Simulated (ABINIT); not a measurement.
# Beyond one shot: HgS (Cinnabar)

Wanted: G0W0 and self-consistent gaps of HgS (Cinnabar), with the cost of the cycles.

Main program and level: ABINIT 10.8.3; PBE and many-body steps on it, plane waves.

Most raw output is cut from this account.

## (1) The structure

It takes space group P3_221 (No. 154, trigonal). The conventional cell has a = 4.145 Å, b = 4.145 Å, c = 9.496 Å, α = 90.00°, β = 90.00°, γ = 120.00°. Nearest to Hg lie 2 S at 2.37 Å. S has 2 Hg at 2.37 Å nearest. Farther neighbours and most contacts between anions are not listed.

The cell and positions come from the Crystallography Open Database and are kept as given unless a step says otherwise. Spin-orbit coupling is left out unless a step names it.

## (2) Empty states on the mesh, 3×3×2 mesh, 159 bands

This step: ABINIT 10.8.3; DFT, PBE, plane waves, norm-conserving pseudopotentials.

The sums over transitions need many empty states on a uniform mesh; this step solves for them.

Contents of run.abi:

```
acell 3*1.0 Angstrom
rprim 
  4.145000000008 -0.000000000002 0.000000000000
  -2.072500000002 3.589675298694 0.000000000000
  0.000000000000 0.000000000000 9.496000000000
ntypat 2
znucl 80 16
natom 6
typat 1 1 1 2 2 2
xred 
  0.719800000000 0.000000000000 0.666666666667
  0.000000000000 0.719800000000 0.333333333333
  0.280200000000 0.280200000000 0.000000000000
  0.488900000000 0.000000000000 0.166666666667
  0.000000000000 0.488900000000 0.833333333333
  0.511100000000 0.511100000000 0.500000000000
pp_dirpath "pseudos"
pseudos "Hg.upf, S.upf"
ecut 29
ngkpt 3 3 2
nshiftk 1
shiftk 0 0 0
kptopt 1
chksymbreak 0
iscf -2
irdden 1
istwfk *1
nband 159
nbdbuf 14
tolwfr 1e-09
nstep 60
prtvol 0
indata_prefix "in"
outdata_prefix "out"
tmpdata_prefix "tmp"
```

Run with:

```
$ OMP_NUM_THREADS=1 mpirun -n 16 abinit run.abi > log
```

Elapsed: 88 s, on 16 MPI ranks of Arm Neoverse N1, shared host; peak memory 1.2 GiB; 23 min of CPU time.

This step gave:

| Quantity | Value |
| --- | --- |
| gap | 1.441 eV |
| k of the valence top | 0, 0, 0 |
| k of the conduction bottom | 0, 0, 0 |
| least direct gap | 1.441 eV |
| k points computed | 6 |
| lowest point of the top converged band, above the valence top | 41.14 eV |

On this mesh the gap is 1.441 eV.

The density comes from a self-consistent run that is not shown.

## (3) Screening, 3×3×2 mesh, 145 bands, screening to 108.8 eV

The RPA dielectric matrix is built and inverted for each q.

This step: RPA screening on PBE, plane waves, norm-conserving pseudopotentials.

run.abi, as its differences from that of step 2:

```diff
@@ -24,10 +24,11 @@
 chksymbreak 0
-iscf -2
-irdden 1
 istwfk *1
-nband 159
-nbdbuf 14
-tolwfr 1e-09
-nstep 60
-prtvol 0
+occopt 1
+irdwfk 1
+optdriver 3
+nband 145
+ecuteps 4
+inclvkb 2
+awtr 1
+symchi 1
 indata_prefix "in"
```

It took 67 s on 16 MPI ranks; peak memory 4.9 GiB.

This step gave:

- ε∞ with local fields, on this mesh, along the program's q direction: 8.515
- the same without local fields: 9.870
- plasma frequency: 27.59 eV
- plane waves in the screening matrix: 389

Local fields lower ε∞ by 14 %. On a Γ-centred mesh this coarse the value itself is usually too large, while a short band sum pulls it down.

## (4) G0W0

The self-energy is evaluated for the states that the input lists, and the levels follow from it, in one-shot runs by the linearised quasiparticle equation.

This step: G0W0 on PBE, plane waves, norm-conserving pseudopotentials.

run.abi, as its differences from that of step 3:

```diff
@@ -27,8 +27,15 @@
 irdwfk 1
-optdriver 3
+optdriver 4
 nband 145
+gwcalctyp 0
+ecutsigx 29
+symsigma 1
+nkptgw 1
+kptgw 
+  0.0000000000 0.0000000000 0.0000000000
+bdgw 
+  38 42
 ecuteps 4
-inclvkb 2
-awtr 1
-symchi 1
+irdscr 1
+ppmodel 1
 indata_prefix "in"
```

The job ended after 9.1 s (16 MPI ranks; peak memory 3 GiB).

Numbers from this step:

```yaml
g0w0_gap_on_the_points_computed: 2.289 eV
starting_gap_on_the_mesh: 1.441 eV
k_of_the_valence_top: 0, 0, 0
k_of_the_conduction_bottom: 0, 0, 0
z_at_the_valence_top: 0.789
z_at_the_conduction_bottom: 0.807
least_direct_g0w0_gap_on_the_computed_points: 2.289 eV
```

The gap on the mesh goes from 1.44 eV to 2.29 eV, a correction of +0.85 eV.

## (5) QSGW, cycle 1

This step: QSGW on PBE, plane waves, norm-conserving pseudopotentials.

run.abi, as its differences from that of step 4:

```diff
@@ -29,10 +29,20 @@
 nband 145
-gwcalctyp 0
+gwcalctyp 28
 ecutsigx 29
-symsigma 1
-nkptgw 1
+symsigma 0
+nkptgw 6
 kptgw 
   0.0000000000 0.0000000000 0.0000000000
+  0.3333333333 0.0000000000 0.0000000000
+  0.3333333333 0.3333333333 0.0000000000
+  0.0000000000 0.0000000000 0.5000000000
+  0.3333333333 0.0000000000 0.5000000000
+  0.3333333333 0.3333333333 0.5000000000
 bdgw 
-  38 42
+  16 51
+  16 51
+  16 51
+  16 51
+  16 51
+  16 51
 ecuteps 4
@@ -40,2 +50,3 @@
 ppmodel 1
+rhoqpmix 0.3
 indata_prefix "in"
```

Wall time 4.9 min (16 MPI ranks); peak memory 10 GiB.

Numbers from this step:

| Item | Value |
| --- | --- |
| quasiparticle gap on the mesh | 2.519 eV |
| gap of the density functional on the mesh | 1.441 eV |
| k of the valence top | 0, 0, 0 |
| k of the conduction bottom | 0, 0, 0 |
| Z at the valence top | 1 |
| Z at the conduction bottom | 1 |
| least direct quasiparticle gap on the computed points | 2.519 eV |

Against G0W0 in ABINIT (3×3×2 mesh, 145 bands, screening to 108.8 eV, Godby-Needs plasmon pole), the gap moves by +0.230 eV.

## (6) Screening, 3×3×2 mesh, 145 bands, screening to 108.8 eV

This step: RPA screening on PBE, plane waves, norm-conserving pseudopotentials.

run.abi, as its differences from that of step 5:

```diff
@@ -27,26 +27,13 @@
 irdwfk 1
-optdriver 4
+optdriver 3
 nband 145
+ecuteps 4
+inclvkb 2
+awtr 1
+symchi 1
 gwcalctyp 28
-ecutsigx 29
-symsigma 0
-nkptgw 6
-kptgw 
-  0.0000000000 0.0000000000 0.0000000000
-  0.3333333333 0.0000000000 0.0000000000
-  0.3333333333 0.3333333333 0.0000000000
-  0.0000000000 0.0000000000 0.5000000000
-  0.3333333333 0.0000000000 0.5000000000
-  0.3333333333 0.3333333333 0.5000000000
-bdgw 
-  16 51
-  16 51
-  16 51
-  16 51
-  16 51
-  16 51
-ecuteps 4
-irdscr 1
-ppmodel 1
-rhoqpmix 0.3
+mbpt_sciss 1.103 eV
+nqptdm 1
+qptdm 
+  0 0 0
 indata_prefix "in"
```

It took 30 s on 16 MPI ranks; peak memory 4.9 GiB; 8 min of CPU time.

This step gave:

```yaml
eps_infinity_with_local_fields_on_this_mesh_along_the_program_s_q_direction: 7.075
the_same_without_local_fields: 8.111
plasma_frequency: 27.59 eV
plane_waves_in_the_screening_matrix: 389
```

This screening uses the functional's bands under a rigid shift, the mean opening of the cycle before.

## (7) Screening, 3×3×2 mesh, 145 bands, screening to 108.8 eV

This step: RPA screening on PBE from quasiparticle energies and orbitals, plane waves, norm-conserving pseudopotentials.

run.abi, as its differences from that of step 6:

```diff
@@ -33,7 +33,11 @@
 symchi 1
+irdqps 1
 gwcalctyp 28
-mbpt_sciss 1.103 eV
-nqptdm 1
+nqptdm 5
 qptdm 
-  0 0 0
+  0.3333333333 0.0000000000 0.0000000000
+  0.3333333333 0.3333333333 0.0000000000
+  0.0000000000 0.0000000000 0.5000000000
+  0.3333333333 0.0000000000 0.5000000000
+  0.3333333333 0.3333333333 0.5000000000
 indata_prefix "in"
```

Contents of mrgscr.stdin:

```
2
merged
q0_SCR
out_SCR
1
```

Run with:

```
$ OMP_NUM_THREADS=1 mpirun -n 16 abinit run.abi > log; mrgscr < mrgscr.stdin
```

Wall time 40 s (16 MPI ranks); peak memory 3.9 GiB.

Numbers from this step:

| Property | Result |
| --- | --- |
| plasma frequency | 27.59 eV |
| plane waves in the screening matrix | 389 |

This screening reads the quasiparticle levels of the cycle before.

## (8) QSGW, cycle 2

The corrected levels of the last cycle go back in.

This step: QSGW on PBE, plane waves, norm-conserving pseudopotentials.

run.abi, as its differences from that of step 7:

```diff
@@ -27,12 +27,10 @@
 irdwfk 1
-optdriver 3
+optdriver 4
 nband 145
-ecuteps 4
-inclvkb 2
-awtr 1
-symchi 1
-irdqps 1
 gwcalctyp 28
-nqptdm 5
-qptdm 
+ecutsigx 29
+symsigma 0
+nkptgw 6
+kptgw 
+  0.0000000000 0.0000000000 0.0000000000
   0.3333333333 0.0000000000 0.0000000000
@@ -42,2 +40,14 @@
   0.3333333333 0.3333333333 0.5000000000
+bdgw 
+  16 51
+  16 51
+  16 51
+  16 51
+  16 51
+  16 51
+ecuteps 4
+irdscr 1
+ppmodel 1
+irdqps 1
+rhoqpmix 0.3
 indata_prefix "in"
```

Run with:

```
$ OMP_NUM_THREADS=1 mpirun -n 16 abinit run.abi > log
```

The job ended after 4.9 min (16 MPI ranks; peak memory 10 GiB; 79 min of CPU time).

Numbers from this step:

```
quasiparticle gap on the mesh                         : 2.615 eV
gap of the density functional on the mesh             : 1.441 eV
k of the valence top                                  : 0, 0, 0
k of the conduction bottom                            : 0, 0, 0
least direct quasiparticle gap on the computed points : 2.615 eV
```

Against the cycle before, the gap moves by +0.096 eV.

## (9) Screening, 3×3×2 mesh, 145 bands, screening to 108.8 eV

This step: RPA screening on PBE, plane waves, norm-conserving pseudopotentials.

run.abi, as its differences from that of step 8:

```diff
@@ -27,27 +27,13 @@
 irdwfk 1
-optdriver 4
+optdriver 3
 nband 145
+ecuteps 4
+inclvkb 2
+awtr 1
+symchi 1
 gwcalctyp 28
-ecutsigx 29
-symsigma 0
-nkptgw 6
-kptgw 
-  0.0000000000 0.0000000000 0.0000000000
-  0.3333333333 0.0000000000 0.0000000000
-  0.3333333333 0.3333333333 0.0000000000
-  0.0000000000 0.0000000000 0.5000000000
-  0.3333333333 0.0000000000 0.5000000000
-  0.3333333333 0.3333333333 0.5000000000
-bdgw 
-  16 51
-  16 51
-  16 51
-  16 51
-  16 51
-  16 51
-ecuteps 4
-irdscr 1
-ppmodel 1
-irdqps 1
-rhoqpmix 0.3
+mbpt_sciss 1.212 eV
+nqptdm 1
+qptdm 
+  0 0 0
 indata_prefix "in"
```

Wall time 30 s (16 MPI ranks); peak memory 4.9 GiB; 8 min of CPU time.

Numbers from this step:

* ε∞ with local fields, on this mesh, along the program's q direction: 6.966
* the same without local fields: 7.978
* plasma frequency: 27.59 eV
* plane waves in the screening matrix: 389

This screening uses the functional's bands under a rigid shift, the mean opening of the cycle before.

## (10) Screening, 3×3×2 mesh, 145 bands, screening to 108.8 eV

This step: RPA screening on PBE from quasiparticle energies and orbitals, plane waves, norm-conserving pseudopotentials.

run.abi, as its differences from that of step 9:

```diff
@@ -33,7 +33,11 @@
 symchi 1
+irdqps 1
 gwcalctyp 28
-mbpt_sciss 1.212 eV
-nqptdm 1
+nqptdm 5
 qptdm 
-  0 0 0
+  0.3333333333 0.0000000000 0.0000000000
+  0.3333333333 0.3333333333 0.0000000000
+  0.0000000000 0.0000000000 0.5000000000
+  0.3333333333 0.0000000000 0.5000000000
+  0.3333333333 0.3333333333 0.5000000000
 indata_prefix "in"
```

mrgscr.stdin is that of step 7.

Run with:

```
$ OMP_NUM_THREADS=1 mpirun -n 16 abinit run.abi > log; mrgscr < mrgscr.stdin
```

Run time: 38 s. Hardware: 16 MPI ranks; peak memory 3.9 GiB.

Numbers from this step:

| Item | Value |
| --- | --- |
| plasma frequency | 27.59 eV |
| plane waves in the screening matrix | 389 |

This screening reads the quasiparticle levels of the cycle before.

## (11) QSGW, cycle 3

This step: QSGW on PBE, plane waves, norm-conserving pseudopotentials.

run.abi, as its differences from that of step 10:

```diff
@@ -27,12 +27,10 @@
 irdwfk 1
-optdriver 3
+optdriver 4
 nband 145
-ecuteps 4
-inclvkb 2
-awtr 1
-symchi 1
-irdqps 1
 gwcalctyp 28
-nqptdm 5
-qptdm 
+ecutsigx 29
+symsigma 0
+nkptgw 6
+kptgw 
+  0.0000000000 0.0000000000 0.0000000000
   0.3333333333 0.0000000000 0.0000000000
@@ -42,2 +40,14 @@
   0.3333333333 0.3333333333 0.5000000000
+bdgw 
+  16 51
+  16 51
+  16 51
+  16 51
+  16 51
+  16 51
+ecuteps 4
+irdscr 1
+ppmodel 1
+irdqps 1
+rhoqpmix 0.3
 indata_prefix "in"
```

Run with:

```
$ OMP_NUM_THREADS=1 mpirun -n 16 abinit run.abi > log
```

Run time: 4.7 min. Hardware: 16 MPI ranks; peak memory 10 GiB.

This step gave:

| Property | Result |
| --- | --- |
| quasiparticle gap on the mesh | 2.626 eV |
| gap of the density functional on the mesh | 1.441 eV |
| k of the valence top | 0, 0, 0 |
| k of the conduction bottom | 0, 0, 0 |
| least direct quasiparticle gap on the computed points | 2.626 eV |

Against the cycle before, the gap moves by +0.011 eV.

## (12) Screening, 3×3×2 mesh, 145 bands, screening to 108.8 eV

This step: RPA screening on PBE, plane waves, norm-conserving pseudopotentials.

run.abi, as its differences from that of step 11:

```diff
@@ -27,27 +27,13 @@
 irdwfk 1
-optdriver 4
+optdriver 3
 nband 145
+ecuteps 4
+inclvkb 2
+awtr 1
+symchi 1
 gwcalctyp 28
-ecutsigx 29
-symsigma 0
-nkptgw 6
-kptgw 
-  0.0000000000 0.0000000000 0.0000000000
-  0.3333333333 0.0000000000 0.0000000000
-  0.3333333333 0.3333333333 0.0000000000
-  0.0000000000 0.0000000000 0.5000000000
-  0.3333333333 0.0000000000 0.5000000000
-  0.3333333333 0.3333333333 0.5000000000
-bdgw 
-  16 51
-  16 51
-  16 51
-  16 51
-  16 51
-  16 51
-ecuteps 4
-irdscr 1
-ppmodel 1
-irdqps 1
-rhoqpmix 0.3
+mbpt_sciss 1.237 eV
+nqptdm 1
+qptdm 
+  0 0 0
 indata_prefix "in"
```

Wall time 30 s (16 MPI ranks); peak memory 4.9 GiB; 7.9 min of CPU time.

Numbers from this step:

- ε∞ with local fields, on this mesh, along the program's q direction: 6.942
- the same without local fields: 7.948
- plasma frequency: 27.59 eV
- plane waves in the screening matrix: 389

This screening uses the functional's bands under a rigid shift, the mean opening of the cycle before.

## (13) Screening, 3×3×2 mesh, 145 bands, screening to 108.8 eV

This step: RPA screening on PBE from quasiparticle energies and orbitals, plane waves, norm-conserving pseudopotentials.

run.abi, as its differences from that of step 12:

```diff
@@ -33,7 +33,11 @@
 symchi 1
+irdqps 1
 gwcalctyp 28
-mbpt_sciss 1.237 eV
-nqptdm 1
+nqptdm 5
 qptdm 
-  0 0 0
+  0.3333333333 0.0000000000 0.0000000000
+  0.3333333333 0.3333333333 0.0000000000
+  0.0000000000 0.0000000000 0.5000000000
+  0.3333333333 0.0000000000 0.5000000000
+  0.3333333333 0.3333333333 0.5000000000
 indata_prefix "in"
```

mrgscr.stdin is that of step 10.

Run with:

```
$ OMP_NUM_THREADS=1 mpirun -n 16 abinit run.abi > log; mrgscr < mrgscr.stdin
```

Wall time 40 s (16 MPI ranks); peak memory 3.9 GiB.

Numbers from this step:

| Property | Result |
| --- | --- |
| plasma frequency | 27.59 eV |
| plane waves in the screening matrix | 389 |

This screening reads the quasiparticle levels of the cycle before.

## (14) QSGW, cycle 4

This step: QSGW on PBE, plane waves, norm-conserving pseudopotentials.

run.abi, as its differences from that of step 13:

```diff
@@ -27,12 +27,10 @@
 irdwfk 1
-optdriver 3
+optdriver 4
 nband 145
-ecuteps 4
-inclvkb 2
-awtr 1
-symchi 1
-irdqps 1
 gwcalctyp 28
-nqptdm 5
-qptdm 
+ecutsigx 29
+symsigma 0
+nkptgw 6
+kptgw 
+  0.0000000000 0.0000000000 0.0000000000
   0.3333333333 0.0000000000 0.0000000000
@@ -42,2 +40,14 @@
   0.3333333333 0.3333333333 0.5000000000
+bdgw 
+  16 51
+  16 51
+  16 51
+  16 51
+  16 51
+  16 51
+ecuteps 4
+irdscr 1
+ppmodel 1
+irdqps 1
+rhoqpmix 0.3
 indata_prefix "in"
```

Run with:

```
$ OMP_NUM_THREADS=1 mpirun -n 16 abinit run.abi > log
```

The job ended after 4.7 min (16 MPI ranks; peak memory 10 GiB; 75 min of CPU time).

Numbers from this step:

* quasiparticle gap on the mesh: 2.612 eV
* gap of the density functional on the mesh: 1.441 eV
* k of the valence top: 0, 0, 0
* k of the conduction bottom: 0, 0, 0
* least direct quasiparticle gap on the computed points: 2.612 eV

Against the cycle before, the gap moves by −0.014 eV.

## (15) Screening, 3×3×2 mesh, 145 bands, screening to 108.8 eV

This step: RPA screening on PBE, plane waves, norm-conserving pseudopotentials.

run.abi, as its differences from that of step 14:

```diff
@@ -27,27 +27,13 @@
 irdwfk 1
-optdriver 4
+optdriver 3
 nband 145
+ecuteps 4
+inclvkb 2
+awtr 1
+symchi 1
 gwcalctyp 28
-ecutsigx 29
-symsigma 0
-nkptgw 6
-kptgw 
-  0.0000000000 0.0000000000 0.0000000000
-  0.3333333333 0.0000000000 0.0000000000
-  0.3333333333 0.3333333333 0.0000000000
-  0.0000000000 0.0000000000 0.5000000000
-  0.3333333333 0.0000000000 0.5000000000
-  0.3333333333 0.3333333333 0.5000000000
-bdgw 
-  16 51
-  16 51
-  16 51
-  16 51
-  16 51
-  16 51
-ecuteps 4
-irdscr 1
-ppmodel 1
-irdqps 1
-rhoqpmix 0.3
+mbpt_sciss 1.231 eV
+nqptdm 1
+qptdm 
+  0 0 0
 indata_prefix "in"
```

Elapsed: 30 s, on 16 MPI ranks; peak memory 4.9 GiB.

Numbers from this step:

```
ε∞ with local fields, on this mesh, along the program's q direction : 6.948
the same without local fields                                       : 7.955
plasma frequency                                                    : 27.59 eV
plane waves in the screening matrix                                 : 389
```

This screening uses the functional's bands under a rigid shift, the mean opening of the cycle before.

## (16) Screening, 3×3×2 mesh, 145 bands, screening to 108.8 eV

This step: RPA screening on PBE from quasiparticle energies and orbitals, plane waves, norm-conserving pseudopotentials.

run.abi, as its differences from that of step 15:

```diff
@@ -33,7 +33,11 @@
 symchi 1
+irdqps 1
 gwcalctyp 28
-mbpt_sciss 1.231 eV
-nqptdm 1
+nqptdm 5
 qptdm 
-  0 0 0
+  0.3333333333 0.0000000000 0.0000000000
+  0.3333333333 0.3333333333 0.0000000000
+  0.0000000000 0.0000000000 0.5000000000
+  0.3333333333 0.0000000000 0.5000000000
+  0.3333333333 0.3333333333 0.5000000000
 indata_prefix "in"
```

mrgscr.stdin is that of step 13.

Run with:

```
$ OMP_NUM_THREADS=1 mpirun -n 16 abinit run.abi > log; mrgscr < mrgscr.stdin
```

Run time: 38 s. Hardware: 16 MPI ranks; peak memory 3.9 GiB; 10 min of CPU time.

Numbers from this step:

| Property | Result |
| --- | --- |
| plasma frequency | 27.59 eV |
| plane waves in the screening matrix | 389 |

This screening reads the quasiparticle levels of the cycle before.

## (17) QSGW, cycle 5

This step: QSGW on PBE, plane waves, norm-conserving pseudopotentials.

run.abi, as its differences from that of step 16:

```diff
@@ -27,12 +27,10 @@
 irdwfk 1
-optdriver 3
+optdriver 4
 nband 145
-ecuteps 4
-inclvkb 2
-awtr 1
-symchi 1
-irdqps 1
 gwcalctyp 28
-nqptdm 5
-qptdm 
+ecutsigx 29
+symsigma 0
+nkptgw 6
+kptgw 
+  0.0000000000 0.0000000000 0.0000000000
   0.3333333333 0.0000000000 0.0000000000
@@ -42,2 +40,14 @@
   0.3333333333 0.3333333333 0.5000000000
+bdgw 
+  16 51
+  16 51
+  16 51
+  16 51
+  16 51
+  16 51
+ecuteps 4
+irdscr 1
+ppmodel 1
+irdqps 1
+rhoqpmix 0.3
 indata_prefix "in"
```

Run with:

```
$ OMP_NUM_THREADS=1 mpirun -n 16 abinit run.abi > log
```

It took 5.3 min on 16 MPI ranks; peak memory 10 GiB.

Numbers from this step:

| Quantity | Value |
| --- | --- |
| quasiparticle gap on the mesh | 2.601 eV |
| gap of the density functional on the mesh | 1.441 eV |
| k of the valence top | 0, 0, 0 |
| k of the conduction bottom | 0, 0, 0 |
| least direct quasiparticle gap on the computed points | 2.601 eV |

Against the cycle before, the gap moves by −0.011 eV.

## (18) The runs together

Times are wall times on 16 MPI ranks of Arm Neoverse N1, shared host, good to a factor of about two. A run's time includes the screening step that it read.

| run | mesh | bands | screening cutoff (eV) | DFT gap (eV) | gap on the mesh (eV) | direct (eV) | ε∞ used | time |
| --- | --- | --- | --- | --- | --- | --- | --- | --- |
| G0W0 | 3×3×2 | 145 | 108.8 | 1.441 | 2.289 | 2.289 | 8.52 | 76 s |
| QSGW, cycle 1 | 3×3×2 | 145 | 108.8 | 1.441 | 2.519 | 2.519 | 8.52 | 6.1 min |
| QSGW, cycle 2 | 3×3×2 | 145 | 108.8 | 1.441 | 2.615 | 2.615 | 7.08 | 6.1 min |
| QSGW, cycle 3 | 3×3×2 | 145 | 108.8 | 1.441 | 2.626 | 2.626 | 6.97 | 5.9 min |
| QSGW, cycle 4 | 3×3×2 | 145 | 108.8 | 1.441 | 2.612 | 2.612 | 6.94 | 5.8 min |
| QSGW, cycle 5 | 3×3×2 | 145 | 108.8 | 1.441 | 2.601 | 2.601 | 6.95 | 6.4 min |

## (19) Summary of results

```
G0W0          : 2.289 eV
QSGW, cycle 1 : 2.519 eV
QSGW, cycle 2 : 2.615 eV
QSGW, cycle 3 : 2.626 eV
QSGW, cycle 4 : 2.612 eV
QSGW, cycle 5 : 2.601 eV
known limits  : not at the basis limit; no spin-orbit coupling; coarse k mesh
```

What this shows: Only the bands that the input lists are updated; the others, empty or deep, keep the functional's energies or take a rigid shift. QSGW ends at 2.60 eV, +0.31 eV from G0W0, after 5 cycles that took 29 min beside the first screening; the last moved the gap by 0.011 eV. Bands and cutoff are finite, so the gap is not at the basis limit. The miss can reach some tenths of an eV and take either sign; the mesh is an error of its own. The 3×3×2 mesh is coarse for this cell, which bears on the long-range parts of exchange and screening. In the updated screening the q = 0 part is built from Kohn-Sham bands under a rigid shift, the other q from the quasiparticle levels. The many-body steps are scalar-relativistic: spin-orbit coupling is not in them.

[Paths, hosts, dates, memory and timing lines, banners, echoed tables and standing remarks are left out of the program output.]

[Logs are printed without paths, hosts, clocks, repeated set-up lines and the standing remarks that a program may print on its own settings, such as how far it seeks lower states.]

[Runs of the session that timed out or met a known fault of the program may be left out.]

[Hosts, paths, dates, database ids (printed as entryN), source tags and the programs' standing remarks are cut or masked in the printed files.]

[G0W0 gaps are taken among the corrected bands and points alone; a level outside them can change the order at an edge.]

[Where the unnamed code stands beside ABINIT at settings called matched, ABINIT's density can come from a denser mesh and the files from another edition; pairs whose starting gaps differed by over 0.03 eV were left out, so agreement reads better than it is.]
